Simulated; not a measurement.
## KCo2Se2: checking a spin model with pencil and paper

The couplings of KCo2Se2 come from one DFT run. What ordering temperature do they give in mean field, and can the program's values be reproduced by hand?

Main program and level: unnamed code; PBEsol with U = 3.5 eV on Co d; plane-wave spin-polarised DFT, collinear, PAW, exchange couplings from one run's states; PAW set soft_1.

In doubt: couplings from runs with rigid moments are approximate, which bears on exchange couplings and what follows from them; warnings of the run leave room for a lower electronic state (in some of the runs), so energies may not be the lowest and differences between runs may mislead.

## Step 1: The starting structure

It takes space group I4/mmm (No. 139, tetragonal). The conventional cell has a = 3.898 Å, b = 3.898 Å, c = 13.341 Å, α = 90.00°, β = 90.00°, γ = 90.00°. Nearest to K lie 8 Se at 3.41 Å. Nearest to Co lie 4 Se at 2.35 Å. Nearest to Se lie 4 Co at 2.35 Å and 4 K at 3.41 Å. Farther neighbours and most contacts between anions are not listed.

This is not the lowest state: the start «antiferro +−» had converged 4.1 meV an atom lower before its run was cut in a later stage, so the results are those of an excited state.

## Step 2: Given

input.yaml reads:

```yaml
crystal:
  lattice:
    - [-1.948806, 1.948806, 6.67027]
    - [1.948806, -1.948806, 6.67027]
    - [3.897612, 3.897612, -13.34054]
  atoms:
    - { symbol: K, position: [0.0, 0.0, 0.0] }
    - { symbol: K, position: [0.0, 0.0, 0.5] }
    - { symbol: Co, position: [0.25, 0.75, 0.25], spin: 1.8 }
    - { symbol: Co, position: [0.25, 0.75, 0.75], spin: -1.8 }
    - { symbol: Co, position: [0.75, 0.25, 0.25], spin: 1.8 }
    - { symbol: Co, position: [0.75, 0.25, 0.75], spin: -1.8 }
    - { symbol: Se, position: [0.349074, 0.349074, 0.0] }
    - { symbol: Se, position: [0.349074, 0.349074, 0.5] }
    - { symbol: Se, position: [0.650926, 0.650926, 0.0] }
    - { symbol: Se, position: [0.650926, 0.650926, 0.5] }
magnetization:
  spin_polarized: true
kpoints:
  mp_grid: { grid: [10, 10, 5] }
  band_path:
    path:
      - [0.0, 0.0, 0.0]
      - [-0.5, -0.5, 1.0]
      - [-0.2926796052, -0.7073203948, 1.0]
      - [0.2926796052, -0.2926796052, 0.0]
      - [0.0, 0.0, 0.0]
      - [0.0, 0.0, -0.5]
      - [0.2926796052, -0.2926796052, -0.5]
    npoints: 11
hamiltonian:
  xc: pbesol
  hubbard:
    sites: [{ species: Co, l: d, u_eff: 3.5, starting_ns: occupation_matrices }]
    projectors: ortho-atomic
  pseudopotentials: { kind: paw, paw: { folder: soft_1 }, xc_functional: pbe }
scf:
  occupations: { method: fermi_dirac, width: 0.05 }
  lower_state_search: "off"
output:
  write_bands: true
  eigenstates:
    nscf_kmesh: { grid: [10, 10, 5] }
    top_band: c150
    exchange_couplings: { magnetic: [{ species: Co }] }
checkpoint:
  read: ground.run
```

Started as:

```sh
> dft run input.yaml --threads 4 --pin off --max-ram 8192MiB --backend cpu --events-out ev --progress --plain --runs-dir out
```

Numbers of over 12 decimals in the logs are rounded to 6 here.

The log of the run:

```text
[...]
k-point 1 ↑: bands = [... 71 lower, 8.3954, 8.3980, 8.4469, 10.3245, 10.4037, 11.0663, 11.2798, 11.4523, ... 16 higher]
  k-point 2 ↑: bands = [... 71 lower, 8.4082, 8.8423, 9.3086, 9.7592, 10.0600, 10.9655, 11.3817, 11.4434, ... 16 higher]
  k-point 92 ↓: bands = [... 71 lower, 8.4048, 8.8279, 8.8464, 9.2702, 9.8217, 11.3742, 11.3867, 11.4051, ... 16 higher]
Occupation matrices written to <dir>
[key lines of the parts left out:]
SCF converged after 20 iterations
Magnetization: 0.0000 μB (75.0000 up, 75.0000 down)
Free energy (F): -45097.540318 eV
Fermi energy:    9.857042 eV
```

Elapsed: 7.4 min, on 4 threads of Arm Neoverse V1, shared host; peak memory 5.3 GiB; 30 min of CPU time.

No rotation is typed; constrained moments failed or did not fit here, and the run fell back to rigid ones.

This run about the antiferromagnetic state, at rigid moments, gave the couplings below. The convention is E = −Σ J_ij e_i·e_j over ordered pairs of unit vectors, so every pair counts twice and J > 0 favours parallel moments. The Co atoms that carry the moments see the same couplings, so one of them stands for all; s is +1 for neighbours whose moment is parallel in this state and −1 for opposed ones.

```csv
distance (Å),neighbours z,s,J (meV)
2.76,2,+1,18.4
2.76,2,-1,-34.9
3.90,4,-1,-3.87
```

Shells beyond 3.90 Å are left out: from this cut on the running sum stays, over the next shells, within 2.5 % of the sum out to 10.3 Å, so closeness to the program's value is partly built in; the exercise shows the formula.

## Step 3: The molecular field

Replace the neighbours of one spin by their thermal mean, ⟨e_j⟩ = s_j m ẑ. Since each pair enters the energy twice, the spin feels E = −h e_z with h = 2 J₀ m and J₀ = Σ z s J. A classical unit vector in this field has m = L(h/k_BT), and the Langevin function starts as L(x) ≈ x/3. A solution with m ≠ 0 first appears where 2 J₀/(3 k_BT) = 1.

| distance (Å) | z × s × J | term (meV) | running J₀ (meV) | 2 J₀/3k_B (K) |
| --- | --- | --- | --- | --- |
| 2.76 | 2 × (+1) × (18.4) | 36.8 | 36.8 | 285 |
| 2.76 | 2 × (-1) × (-34.9) | 69.8 | 107 | 825 |
| 3.90 | 4 × (-1) × (-3.87) | 15.5 | 122 | 944 |

With k_B = 0.08617 meV/K: T = 2 × 122.1 / (3 × 0.08617) = 944 K. The program, summing all shells, gives 936 K.

## Step 4: Results

```yaml
j0_from_the_table: 122 meV
mean_field_temperature_by_hand: 944 K
mean_field_temperature_of_the_program: 936 K
```

The table gives J₀ = 122 meV and a mean-field temperature of 944 K, 0.86 % from the program's value. Summed by distance, the neighbours at 2.76 Å support the order most, with 107 meV. Couplings as large as those listed do not join the spins in all three directions, so the real order hangs on weaker ones, and an isotropic model of layers or chains alone would not order above 0 K. Fluctuations lower the estimate: 361 K by Tyablikov, against 936 K in mean field.

Caveats: In sibling runs with other settings (the Hubbard U and strain; 5 of 5 at rigid moments) the mean-field temperature, where this order stays the lowest by its couplings, runs from 720 to 1073 K; it is not, or not firmly, in 1 (U = 1.75 eV on Co d). This exercise is set only for crystals whose listed pairs give the program's mean-field value within 4 %, so that agreement is no test of the method. Temperatures are for classical spins of fixed length. Couplings at rigid moments can miss size and sign. This is not the lowest state: the start «antiferro +−» had converged 4.1 meV an atom lower before its run was cut in a later stage, so the results are those of an excited state. The cell is a computed entry of a database, at its computed volume; whether it is the phase that this substance takes at low temperature was not checked, so the results belong to this structure alone. Left out of this account: 1 Monte Carlo run that failed a check (kept pairs that miss the full mean field or do not join the spins in all directions, a cold end out of equilibrium, or a doubtful anisotropy). The program's own search for lower states was off in the run that this rests on. This state has no gap, for one spin at least. Whether the real crystal is a metal was not checked: correlation or a distortion that this level or cell lacks can open a gap in such compounds, and a U can create order in a metal.

[Logs and program files are shortened in this print: banners, set-up blocks, solver, clock and traceback lines can be left out without a mark of their own.]

[Logs are printed without paths, hosts, clocks, repeated set-up lines and the standing remarks that a program may print on its own settings, such as how far it seeks lower states.]

[Hosts, paths, dates, database ids (printed as entryN), source tags and the programs' standing remarks are cut or masked in the printed files.]

[Where a cell is said to come from a database of computed structures, the database is the Materials Project.]
